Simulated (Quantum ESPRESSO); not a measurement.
# The (110) face of fcc Al (12-atom slab): surface electronic structure, part 4 of 8

How far below the vacuum do the levels of the (110) face of fcc Al (12-atom slab) lie, and where along the normal do they sit?

Measurements to set the runs against:
- Work function, clean Al(110): 4.28 eV (quoted literature experimental value). Quoted in “Microstructure, Corrosion and Mechanical Properties of TiC Particles/Al-5Mg Composite Fillers for Tungsten Arc Welding of 5083 Aluminum Alloy”, 2019, pmc:6766326.

Quantum ESPRESSO 7.5; DFT, PBEsol, plane waves, ultrasoft GBRV pseudopotentials, scalar-relativistic.

So far, work function, upper face (eV): step 5 (planar potential and vacuum level) 4.09.

### Step 6. Projected DOS and spectra

projwfc.x splits the states by atom and shell, which the spectra need, since each shell has its own cross section.

projwfc.in

```
&projwfc
  prefix = 'pes'
  outdir = './tmp'
  filpdos = 'pes'
  ngauss = 0
  degauss = 0.01102
  DeltaE = 0.05
  Emin = -27.61
  Emax = 14.39
/
```

Run with:

```
OMP_NUM_THREADS=1 mpirun -n 4 projwfc.x -in projwfc.in > projwfc.out
```

What it wrote:

```text
[banner, memory and clock lines left out]
Program PROJWFC v.7.5 starts

          URL

     ./tmp/pes.save/

     IMPORTANT: XC functional enforced from input :
     Exchange-correlation= PBESOL
                           (   1   4  10   8   0   0   0)
     Any further DFT definition will be discarded
     Please, verify this is what you really want

     negative rho (up, down):  3.028E-04 0.000E+00

     Gaussian broadening (read from input): ngauss,degauss=   0    0.011020

     Calling projwave ....
     one sub-group per band group will be used

     linear algebra parallelized on   4 procs

  Problem Sizes
  natomwfc =           48
  nx       =           24
  nbnd     =           31
  nkstot   =           48
  npwx     =         2749
  nkb      =          108

     Atomic states used for projection
     (read from pseudopotential files):

     state #   1: atom   1 (Al ), wfc  1 (l=0 m= 1)
     state #   2: atom   1 (Al ), wfc  2 (l=1 m= 1)
     state #   3: atom   1 (Al ), wfc  2 (l=1 m= 2)
     state #   4: atom   1 (Al ), wfc  2 (l=1 m= 3)
     state #   5: atom   2 (Al ), wfc  1 (l=0 m= 1)
     state #   6: atom   2 (Al ), wfc  2 (l=1 m= 1)
     state #   7: atom   2 (Al ), wfc  2 (l=1 m= 2)
     state #   8: atom   2 (Al ), wfc  2 (l=1 m= 3)
     state #   9: atom   3 (Al ), wfc  1 (l=0 m= 1)
     state #  10: atom   3 (Al ), wfc  2 (l=1 m= 1)
     state #  11: atom   3 (Al ), wfc  2 (l=1 m= 2)
     state #  12: atom   3 (Al ), wfc  2 (l=1 m= 3)
     state #  13: atom   4 (Al ), wfc  1 (l=0 m= 1)
     state #  14: atom   4 (Al ), wfc  2 (l=1 m= 1)
     state #  15: atom   4 (Al ), wfc  2 (l=1 m= 2)
     state #  16: atom   4 (Al ), wfc  2 (l=1 m= 3)
[...]
state #  41: atom  11 (Al ), wfc  1 (l=0 m= 1)
     state #  42: atom  11 (Al ), wfc  2 (l=1 m= 1)
     state #  43: atom  11 (Al ), wfc  2 (l=1 m= 2)
     state #  44: atom  11 (Al ), wfc  2 (l=1 m= 3)
     state #  45: atom  12 (Al ), wfc  1 (l=0 m= 1)
     state #  46: atom  12 (Al ), wfc  2 (l=1 m= 1)
     state #  47: atom  12 (Al ), wfc  2 (l=1 m= 2)
     state #  48: atom  12 (Al ), wfc  2 (l=1 m= 3)

 k =   0.0000000000  0.0000000000  0.0000000000
==== e(   1) =    -8.62866 eV ====
     psi = 0.136*[#  21]+0.136*[#  25]+0.121*[#  17]+0.121*[#  29]+0.094*[#  13]
          +0.094*[#  33]+0.064*[#   9]+0.064*[#  37]+0.033*[#   5]+0.033*[#  41]
          +0.015*[#   1]+0.015*[#  45]+0.010*[#   6]+0.010*[#  42]+0.009*[#   2]
          +0.009*[#  46]+0.008*[#  10]+0.008*[#  38]+0.005*[#  14]+0.005*[#  34]
          +0.002*[#  18]+0.002*[#  30]
    |psi|^2 = 0.994
==== e(   2) =    -8.30360 eV ====
     psi = 0.111*[#   9]+0.111*[#  37]+0.096*[#  13]+0.096*[#  33]+0.079*[#   5]
          +0.079*[#  41]+0.048*[#  22]+0.048*[#  26]+0.047*[#  17]+0.047*[#  29]
          +0.040*[#   1]+0.040*[#  45]+0.030*[#  18]+0.030*[#  30]+0.021*[#   2]
          +0.021*[#  46]+0.011*[#   6]+0.011*[#  42]+0.007*[#  14]+0.007*[#  34]
          +0.006*[#  21]+0.006*[#  25]
    |psi|^2 = 0.994
==== e(   3) =    -7.76451 eV ====
     psi = 0.090*[#   5]+0.090*[#  41]+0.074*[#  14]+0.074*[#  34]+0.069*[#  21]
          +0.069*[#  25]+0.064*[#  18]+0.064*[#  30]+0.062*[#   9]+0.062*[#  37]
          +0.056*[#   1]+0.056*[#  45]+0.028*[#  10]+0.028*[#  38]+0.021*[#   2]
          +0.021*[#  46]+0.015*[#  17]+0.015*[#  29]+0.010*[#  22]+0.010*[#  26]
          +0.007*[#  13]+0.007*[#  33]
    |psi|^2 = 0.994
==== e(   4) =    -6.98103 eV ====
     psi = 0.099*[#  10]+0.099*[#  38]+0.072*[#  22]+0.072*[#  26]+0.071*[#   5]
          +0.071*[#  41]+0.066*[#   1]+0.066*[#  45]+0.062*[#  17]+0.062*[#  29]
          +0.059*[#  14]+0.059*[#  34]+0.024*[#  13]+0.024*[#  33]+0.014*[#  21]
          +0.014*[#  25]+0.013*[#   2]+0.013*[#  46]+0.011*[#   6]+0.011*[#  42]
          +0.007*[#   9]+0.007*[#  37]
    |psi|^2 = 0.994
==== e(   5) =    -6.00005 eV ====
     psi = 0.100*[#  10]+0.100*[#  38]+0.094*[#  18]+0.094*[#  30]+0.072*[#   1]
          +0.072*[#  45]+0.054*[#  13]+0.054*[#  33]+0.050*[#   6]+0.050*[#  42]
          +0.041*[#   5]+0.041*[#  41]+0.037*[#  21]+0.037*[#  25]+0.034*[#  22]
          +0.034*[#  26]+0.007*[#   9]+0.007*[#  37]+0.004*[#  17]+0.004*[#  29]
          +0.003*[#   2]+0.003*[#  46]
    |psi|^2 = 0.994
==== e(   6) =    -4.77251 eV ====
     psi = 0.098*[#   6]+0.098*[#  42]+0.078*[#   1]+0.078*[#  45]+0.072*[#  14]
          +0.072*[#  34]+0.061*[#  22]+0.061*[#  26]+0.039*[#  18]+0.039*[#  30]
[...]
+0.014*[#   5]+0.014*[#  41]
    |psi|^2 = 0.995
==== e(   7) =    -3.37234 eV ====
     psi = 0.122*[#   6]+0.122*[#  42]+0.088*[#  14]+0.088*[#  34]+0.087*[#   1]
[...]
+0.004*[#  10]+0.004*[#  38]
    |psi|^2 = 0.994
==== e(   8) =    -1.93676 eV ====
     psi = 0.099*[#  18]+0.099*[#  30]+0.092*[#   6]+0.092*[#  42]+0.086*[#   1]
[...]
+0.003*[#  14]+0.003*[#  34]+0.001*[#  17]+0.001*[#  29]
    |psi|^2 = 0.991
==== e(   9) =    -0.44626 eV ====
     psi = 0.153*[#  23]+0.153*[#  27]+0.134*[#  19]+0.134*[#  31]+0.103*[#  15]
[...]
+0.008*[#   3]+0.008*[#  47]
    |psi|^2 = 0.998
==== e(  10) =    -0.44376 eV ====
     psi = 0.114*[#   2]+0.114*[#  46]+0.080*[#  22]+0.080*[#  26]+0.074*[#  10]
[...]
+0.006*[#  21]+0.006*[#  25]+0.002*[#  18]+0.002*[#  30]
    |psi|^2 = 0.983
==== e(  11) =    -0.14881 eV ====
     psi = 0.154*[#  11]+0.154*[#  39]+0.135*[#  15]+0.135*[#  35]+0.104*[#   7]
[...]
+0.009*[#  23]+0.009*[#  27]
    |psi|^2 = 0.997
==== e(  12) =     0.34425 eV ====
     psi = 0.152*[#   7]+0.152*[#  43]+0.137*[#  23]+0.137*[#  27]+0.107*[#  11]
[...]
+0.011*[#  15]+0.011*[#  35]
    |psi|^2 = 0.994
==== e(  13) =     0.88455 eV ====
     psi = 0.102*[#  21]+0.102*[#  25]+0.096*[#  17]+0.096*[#  29]+0.086*[#  13]
[...]
+0.002*[#  26]+0.002*[#  42]+0.001*[#   2]+0.001*[#  46]
    |psi|^2 = 0.881
==== e(  14) =     1.07048 eV ====
     psi = 0.155*[#  19]+0.155*[#  31]+0.144*[#   7]+0.144*[#  43]+0.085*[#   3]
[...]
+0.011*[#  11]+0.011*[#  39]
    |psi|^2 = 0.989
==== e(  15) =     1.09674 eV ====
     psi = 0.195*[#   2]+0.195*[#  46]+0.091*[#  14]+0.091*[#  34]+0.075*[#  18]
[...]
+0.004*[#  10]+0.004*[#  38]+0.003*[#   5]+0.003*[#  41]
    |psi|^2 = 0.963
==== e(  16) =     1.23322 eV ====
     psi = 0.116*[#  13]+0.116*[#  33]+0.109*[#   9]+0.109*[#  37]+0.079*[#   5]
[...]
+0.003*[#   6]+0.003*[#  42]
    |psi|^2 = 0.880
[...]
+0.003*[#  22]+0.003*[#  26]
[...]
+0.011*[#  19]+0.011*[#  31]
[...]
+0.008*[#  21]+0.008*[#  25]+0.005*[#  13]+0.005*[#  33]
[...]
+0.022*[#   7]+0.022*[#  43]
[...]
+0.003*[#  17]+0.003*[#  29]
[...]
+0.013*[#  14]+0.013*[#  34]+0.008*[#  18]+0.008*[#  30]
[...]
+0.004*[#  45]+0.002*[#  13]+0.002*[#  33]
[...]
+0.004*[#   5]+0.004*[#  41]+0.003*[#  10]+0.003*[#  38]
[...]
+0.002*[#  25]+0.001*[#  13]+0.001*[#  33]
[...]
+0.001*[#  42]+0.001*[#   5]+0.001*[#  41]
[...]
k =   0.0000000000  0.1010152234  0.0000000000
[...]
+0.002*[#  18]+0.002*[#  30]+0.001*[#   4]+0.001*[#  48]
[...]
+0.002*[#  20]+0.002*[#  32]+0.001*[#  40]
[...]
+0.002*[#  36]+0.001*[#  17]+0.001*[#  29]
[...]
+0.002*[#  30]+0.001*[#  20]+0.001*[#  32]
[...]
+0.002*[#   2]+0.002*[#   6]+0.002*[#  42]+0.002*[#  46]
[...]
+0.002*[#  28]+0.002*[#   1]+0.002*[#  45]
[...]
+0.003*[#  44]+0.002*[#   1]+0.002*[#  45]
[...]
+0.003*[#  44]
[...]
+0.002*[#  45]+0.001*[#   9]+0.001*[#  37]
[...]
+0.003*[#  26]+0.003*[#  10]+0.003*[#  38]
[...]
+0.002*[#   8]+0.002*[#  44]+0.001*[#  10]+0.001*[#  38]
[...]
+0.003*[#  46]+0.002*[#  17]+0.002*[#  29]
[...]
k =   0.0000000000  0.2020304467  0.0000000000
[...]
+0.004*[#  14]+0.004*[#  34]+0.002*[#  18]+0.002*[#  30]
[...]
+0.005*[#  21]+0.005*[#  25]+0.002*[#  24]+0.002*[#  28]
[...]
+0.005*[#  20]+0.005*[#  32]+0.002*[#  16]+0.002*[#  36]
[...]
+0.004*[#  24]+0.004*[#  28]+0.002*[#  12]+0.002*[#  40]
[...]
+0.003*[#   8]+0.003*[#  16]+0.003*[#  36]+0.003*[#  44]
[...]
+0.001*[#  28]
[...]
+0.001*[#  42]
[...]
+0.002*[#  12]+0.002*[#  40]+0.001*[#   8]+0.001*[#  44]
[...]
+0.010*[#  38]
[...]
k =   0.0000000000  0.3030456701  0.0000000000
[...]
+0.001*[#  42]
[...]
+0.001*[#  30]
[...]
+0.001*[#  37]
[...]
+0.001*[#  28]
[...]
+0.001*[#  40]+0.001*[#   8]+0.001*[#  44]
[...]
k =   0.0000000000  0.4040608935  0.0000000000
[...]
+0.001*[#  42]
[...]
+0.001*[#  29]
[...]
+0.002*[#  41]+0.001*[#  22]+0.001*[#  26]
[...]
+0.004*[#  44]
[...]
k =   0.0000000000  0.5050761168  0.0000000000
[...]
+0.001*[#  42]
[...]
+0.001*[#  10]+0.001*[#  38]+0.001*[#  42]
[...]
+0.004*[#  34]+0.001*[#   6]+0.001*[#  42]
[...]
+0.003*[#  32]+0.003*[#   6]+0.003*[#  42]
[...]
+0.003*[#  37]+0.002*[#  16]+0.002*[#  36]
[...]
+0.002*[#  33]+0.001*[#  17]+0.001*[#  29]
[...]
+0.001*[#  46]
[...]
+0.001*[#  44]
[...]
k =   0.0000000000  0.6060913402  0.0000000000
[...]
+0.001*[#  42]
[...]
+0.001*[#  34]
[...]
+0.015*[#  38]+0.011*[#   5]+0.011*[#  41]+0.008*[#  21]+0.00
[... cut ...]
[...]
+0.001*[#  11]+0.001*[#  39]
[...]
+0.001*[#  11]+0.001*[#  39]
[...]
+0.003*[#  46]+0.001*[#   7]+0.001*[#  43]
[...]
+0.003*[#  46]+0.001*[#   7]+0.001*[#  43]
[...]
+0.001*[#   8]+0.001*[#  44]+0.001*[#   7]+0.001*[#  43]
[...]
+0.001*[#   8]+0.001*[#  44]+0.001*[#   7]+0.001*[#  43]
[...]
+0.001*[#  20]+0.001*[#  32]
[...]
+0.001*[#  20]+0.001*[#  32]
[...]
+0.003*[#  22]+0.003*[#  26]+0.001*[#   6]+0.001*[#  42]
[...]
+0.003*[#  22]+0.003*[#  26]+0.001*[#   6]+0.001*[#  42]
[...]
+0.001*[#  11]+0.001*[#  39]+0.001*[#  24]+0.001*[#  28]
[...]
+0.001*[#  11]+0.001*[#  39]+0.001*[#  24]+0.001*[#  28]
[...]
+0.002*[#  39]
[...]
+0.002*[#  39]
[...]
+0.003*[#  30]+0.003*[#  48]
    |psi|^2 = 0.843
==== e(  30) =     6.27934 eV ====
     psi = 0.101*[#  17]+0.101*[#  29]+0.057*[#  13]+0.057*[#  33]+0.054*[#   2]
[...]
+0.002*[#   4]+0.002*[#  48]
    |psi|^2 = 0.843
==== e(  31) =     6.85148 eV ====
     psi = 0.053*[#  16]+0.053*[#  36]+0.043*[#   5]+0.043*[#  41]+0.041*[#   4]
[...]
+0.004*[#  31]+0.003*[#  18]+0.003*[#  30]
    |psi|^2 = 0.866

 k =  -0.5000000000  0.4040608935  0.0000000000
==== e(   1) =    -4.94725 eV ====
     psi = 0.064*[#  23]+0.064*[#  27]+0.052*[#  15]+0.052*[#  35]+0.051*[#  17]
[...]
+0.002*[#  10]+0.001*[#  14]+0.001*[#  34]+0.002*[#  38]
    |psi|^2 = 0.995
==== e(   2) =    -4.94725 eV ====
     psi = 0.064*[#  23]+0.064*[#  27]+0.052*[#  15]+0.052*[#  35]+0.051*[#  17]
[...]
+0.002*[#  10]+0.001*[#  14]+0.001*[#  34]+0.002*[#  38]
    |psi|^2 = 0.995
==== e(   3) =    -4.63145 eV ====
     psi = 0.056*[#  11]+0.056*[#  39]+0.051*[#  13]+0.051*[#  33]+0.049*[#   9]
[...]
+0.006*[#   6]+0.006*[#  42]
    |psi|^2 = 0.995
==== e(   4) =    -4.63145 eV ====
     psi = 0.056*[#  11]+0.056*[#  39]+0.051*[#  13]+0.051*[#  33]+0.049*[#   9]
[...]
+0.006*[#   6]+0.006*[#  42]
    |psi|^2 = 0.995
==== e(   5) =    -4.10510 eV ====
     psi = 0.052*[#  23]+0.052*[#  27]+0.049*[#   7]+0.049*[#  43]+0.048*[#  11]
[...]
+0.017*[#  48]+0.015*[#  12]+0.015*[#  40]+0.014*[#  18]+0.014*[#  30]
          +0.014*[#  20]+0.014*[#  32]+0.013*[#  10]+0.013*[#  38]+0.011*[#  13]
          +0.011*[#  33]+0.008*[#  16]+0.008*[#  22]+0.008*[#  26]+0.008*[#  36]
          +0.008*[#   2]+0.008*[#  46]+0.003*[#   6]+0.003*[#  19]+0.003*[#  31]
          +0.003*[#  42]
    |psi|^2 = 0.995
==== e(   6) =    -4.10510 eV ====
     psi = 0.052*[#  23]+0.052*[#  27]+0.049*[#   7]+0.049*[#  43]+0.048*[#  11]
          +0.048*[#  39]+0.044*[#   5]+0.044*[#  41]+0.033*[#  21]+0.033*[#  25]
          +0.031*[#   8]+0.031*[#  44]+0.026*[#   1]+0.026*[#  45]+0.023*[#   9]
          +0.023*[#  37]+0.022*[#  24]+0.022*[#  28]+0.021*[#  17]+0.021*[#  29]
          +0.018*[#  14]+0.018*[#  34]+0.018*[#   3]+0.018*[#  47]+0.017*[#   4]
          +0.017*[#  48]+0.015*[#  12]+0.015*[#  40]+0.01
```

Wall time 2.5 s (4 MPI ranks of Arm Neoverse V1, shared host).

Numbers from this step:

```
share of occupied states in no projected shell : 0.0152 of the occupied states in the window
DOS at the Fermi level                         : 5.725 states/eV/cell
```

The DOS has structure finer than the step of the table below, so its rows give means over 0.5 eV, whole bins alone (the curve runs from -11.4 to 1.96 eV). Peaks (eV: height): total -3.64: 5.35, -2.74: 5.33, -2.24: 5.24, -1.44: 5.22, -0.84: 5.88, 0.16: 6.32, 1.56: 6.79; Al 3p -3.64: 3.73, -2.74: 3.86, -2.14: 3.88, -1.44: 3.76, -0.84: 4.02, 0.16: 3.95, 1.56: 4.32; Al 3s -4.84: 1.56, -3.64: 1.56, -2.74: 1.40, -2.24: 1.29, -0.84: 1.65, 0.16: 2.00, 1.56: 1.88.

DOS against E, zero at the Fermi level; means over each step; values in states/eV/cell:

| E (eV) | total | Al 3p | Al 3s |
| --- | --- | --- | --- |
| -11.0 | 0.284 | 0.0573 | 0.225 |
| -10.5 | 0.918 | 0.337 | 0.575 |
| -10.0 | 1.40 | 0.681 | 0.715 |
| -9.5 | 1.64 | 0.915 | 0.717 |
| -9.0 | 1.88 | 1.11 | 0.758 |
| -8.5 | 2.34 | 1.46 | 0.870 |
| -8.0 | 2.41 | 1.52 | 0.869 |
| -7.5 | 2.49 | 1.62 | 0.861 |
| -7.0 | 2.98 | 1.93 | 1.03 |
| -6.5 | 2.99 | 1.97 | 1.01 |
| -6.0 | 3.16 | 2.08 | 1.06 |
| -5.5 | 3.46 | 2.30 | 1.15 |
| -5.0 | 3.86 | 2.54 | 1.29 |
| -4.5 | 3.51 | 2.33 | 1.16 |
| -4.0 | 3.96 | 2.64 | 1.28 |
| -3.5 | 4.44 | 3.05 | 1.34 |
| -3.0 | 4.48 | 3.14 | 1.28 |
| -2.5 | 4.62 | 3.39 | 1.16 |
| -2.0 | 4.59 | 3.40 | 1.11 |
| -1.5 | 4.67 | 3.35 | 1.21 |
| -1.0 | 4.87 | 3.27 | 1.43 |
| -0.5 | 4.48 | 2.99 | 1.31 |
| 0.0 | 5.65 | 3.57 | 1.78 |
| 0.5 | 5.52 | 3.67 | 1.54 |
| 1.0 | 4.92 | 3.17 | 1.44 |
| 1.5 | 6.25 | 4.03 | 1.70 |

This run's widths, added to any smearing of the DOS itself: Gaussian 0.3 eV, Lorentzian 0.1 eV plus 0.05 an eV of depth. Intensity against binding energy, zero at the Fermi level; values in % of the maximum within 13 eV:

| binding energy (eV) | 21.2 eV | 100 eV | 600 eV | 1486.7 eV | 5950 eV |
| --- | --- | --- | --- | --- | --- |
| -1.0 | 2.34 | 2.31 | 2.36 | 2.38 | 2.40 |
| -0.5 | 4.71 | 4.66 | 4.76 | 4.81 | 4.85 |
| 0.0 | 55.3 | 54.5 | 56.4 | 57.6 | 58.7 |
| 0.5 | 89.6 | 89.4 | 90.0 | 90.6 | 91.1 |
| 1.0 | 96.0 | 96.0 | 96.2 | 96.5 | 96.7 |
| 1.5 | 91.4 | 92.9 | 89.6 | 87.5 | 85.7 |
| 2.0 | 88.5 | 90.6 | 85.7 | 82.5 | 79.7 |
| 2.5 | 89.8 | 91.8 | 87.5 | 84.7 | 82.3 |
| 3.0 | 89.2 | 89.0 | 88.8 | 88.2 | 87.6 |
| 3.5 | 88.2 | 86.4 | 89.0 | 89.7 | 90.2 |
| 4.0 | 82.7 | 80.4 | 84.4 | 86.1 | 87.5 |
| 4.5 | 75.9 | 73.1 | 77.8 | 79.9 | 81.6 |
| 5.0 | 76.9 | 73.6 | 79.1 | 81.4 | 83.4 |
| 5.5 | 70.3 | 67.3 | 72.4 | 74.5 | 76.3 |
| 6.0 | 65.9 | 62.8 | 68.0 | 70.2 | 72.0 |
| 6.5 | 62.4 | 59.0 | 64.5 | 66.8 | 68.7 |
| 7.0 | 59.4 | 56.1 | 61.6 | 64.0 | 66.0 |
| 7.5 | 53.6 | 50.2 | 55.8 | 58.2 | 60.3 |
| 8.0 | 50.3 | 46.8 | 52.8 | 55.5 | 57.8 |
| 8.5 | 46.1 | 42.4 | 48.8 | 51.8 | 54.3 |
| 9.0 | 40.6 | 36.8 | 43.6 | 46.9 | 49.8 |
| 9.5 | 35.5 | 31.3 | 38.8 | 42.6 | 45.8 |
| 10.0 | 29.5 | 25.2 | 33.1 | 37.2 | 40.8 |
| 10.5 | 21.4 | 17.6 | 24.8 | 28.7 | 32.0 |
| 11.0 | 11.4 | 9.12 | 13.4 | 15.7 | 17.7 |

Maxima picked by a test of local sharpness, so broad peaks and shoulders can be missing; peaks within 0.45 eV of a curve's cut are left out. Valence peaks, by row:

| photon energy (eV) | binding energy (eV) | height (% of the maximum within 13 eV) | main shell | its share (%) |
| --- | --- | --- | --- | --- |
| 21.2 | 4.869 | 78.93 | Al 3s | 52.85 |
| 21.2 | 3.619 | 90.1 | Al 3p | 50.21 |
| 21.2 | 2.769 | 93.08 | Al 3p | 54.49 |
| 21.2 | 2.219 | 92.06 | Al 3p | 57.31 |
| 21.2 | 1.469 | 91.89 | Al 3p | 55.33 |
| 21.2 | 0.8693 | 100 | Al 3p | 51.85 |
| 21.2 | 0.3193 | 90.03 | Al 3s | 50.1 |
| 100 | 4.819 | 75.78 | Al 3p | 58.99 |
| 100 | 3.619 | 88.16 | Al 3p | 61.92 |
| 100 | 2.769 | 94.37 | Al 3p | 66.16 |
| 100 | 2.219 | 94.23 | Al 3p | 69.28 |
| 100 | 1.469 | 93.35 | Al 3p | 67.78 |
| 100 | 0.8693 | 100 | Al 3p | 64.37 |
| 100 | 0.3193 | 89.63 | Al 3p | 62.7 |
| 600 | 4.869 | 81.12 | Al 3s | 66.49 |
| 600 | 3.619 | 90.99 | Al 3s | 63.72 |
| 600 | 2.819 | 91.6 | Al 3s | 60.14 |
| 600 | 2.219 | 89.26 | Al 3s | 57.06 |
| 600 | 1.419 | 90.17 | Al 3s | 59.58 |
| 600 | 0.8693 | 100 | Al 3s | 62.36 |
| 600 | 0.2693 | 91.04 | Al 3s | 64.5 |
| 1487 | 4.869 | 83.44 | Al 3s | 81.48 |
| 1487 | 3.619 | 91.8 | Al 3s | 79.58 |
| 1487 | 2.819 | 89.99 | Al 3s | 77.03 |
| 1487 | 2.219 | 86.04 | Al 3s | 74.81 |
| 1487 | 0.8693 | 100 | Al 3s | 78.72 |
| 1487 | 0.2693 | 92.36 | Al 3s | 80.24 |
| 5950 | 4.869 | 85.36 | Al 3s | 94.12 |
| 5950 | 3.669 | 92.42 | Al 3s | 93.44 |
| 5950 | 2.869 | 88.72 | Al 3s | 92.56 |
| 5950 | 2.219 | 83.19 | Al 3s | 91.56 |
| 5950 | 0.8693 | 100 | Al 3s | 93.11 |
| 5950 | 0.2693 | 93.55 | Al 3s | 93.69 |

Shapes are the site's partial DOS without matrix elements, which overweights lines from ligand s bands. Intensity against emission energy less the core level's binding energy, zero at the Fermi level; read off at these points; values in % of the unpolarised maximum:

| emission energy less the core level's binding energy (eV) | Al K-beta | Al K-beta, E along x | Al K-beta, E along y | Al K-beta, E along z | Al L2,3 |
| --- | --- | --- | --- | --- | --- |
| -11.00 | 7.75 | 7.77 | 7.89 | 7.59 | 19.3 |
| -10.50 | 13.5 | 13.5 | 13.7 | 13.1 | 33.9 |
| -10.00 | 20.2 | 20.4 | 20.7 | 19.5 | 43.5 |
| -9.50 | 27.2 | 27.5 | 27.9 | 26.0 | 49.2 |
| -9.00 | 33.7 | 34.2 | 34.8 | 32.2 | 53.4 |
| -8.50 | 39.8 | 40.4 | 41.2 | 37.8 | 57.2 |
| -8.00 | 45.3 | 46.0 | 47.0 | 42.9 | 61.0 |
| -7.50 | 50.3 | 51.2 | 52.6 | 47.0 | 64.3 |
| -7.00 | 55.0 | 55.8 | 57.5 | 51.9 | 68.7 |
| -6.50 | 59.5 | 60.6 | 62.7 | 55.3 | 72.7 |
| -6.00 | 63.6 | 64.5 | 67.3 | 59.0 | 76.1 |
| -5.50 | 67.9 | 68.5 | 71.8 | 63.4 | 80.2 |
| -5.00 | 72.4 | 73.1 | 78.2 | 66.0 | 85.7 |
| -4.50 | 76.2 | 76.2 | 82.6 | 69.8 | 87.8 |
| -4.00 | 82.1 | 81.7 | 87.1 | 77.5 | 91.7 |
| -3.50 | 88.3 | 88.0 | 92.7 | 84.3 | 92.9 |
| -3.00 | 94.0 | 92.9 | 97.0 | 92.0 | 90.0 |
| -2.50 | 99.1 | 96.6 | 100 | 100 | 86.1 |
| -2.24 | 100.0 | 97.0 | 101 | 102 | 83.9 |
| -2.00 | 99.6 | 96.5 | 100.0 | 102 | 83.0 |
| -1.50 | 97.1 | 94.4 | 93.5 | 103 | 88.3 |
| -1.14 | 94.9 | 92.7 | 87.6 | 104 | 96.2 |
| -1.00 | 93.6 | 91.6 | 85.2 | 104 | 98.5 |
| -0.50 | 81.9 | 80.9 | 72.1 | 92.4 | 95.7 |
| 0.00 | 51.2 | 51.1 | 45.1 | 56.6 | 56.9 |
| 0.50 | 19.9 | 19.9 | 17.9 | 21.4 | 10.5 |
| 1.00 | 8.01 | 7.96 | 7.43 | 8.54 | 1.38 |

(Part 4 of 8 ends here.)

[Logs are printed without paths, hosts, clocks, repeated set-up lines and the standing remarks that a program may print on its own settings, such as how far it seeks lower states.]

[Hosts, paths, dates, database ids (printed as entryN), source tags and the programs' standing remarks are cut or masked in the printed files.]

[Maps of the electrostatic potential energy from the unnamed code leave out the sawtooth potential of an applied field or a dipole correction, so their vacuum need not be flat; work functions include it.]
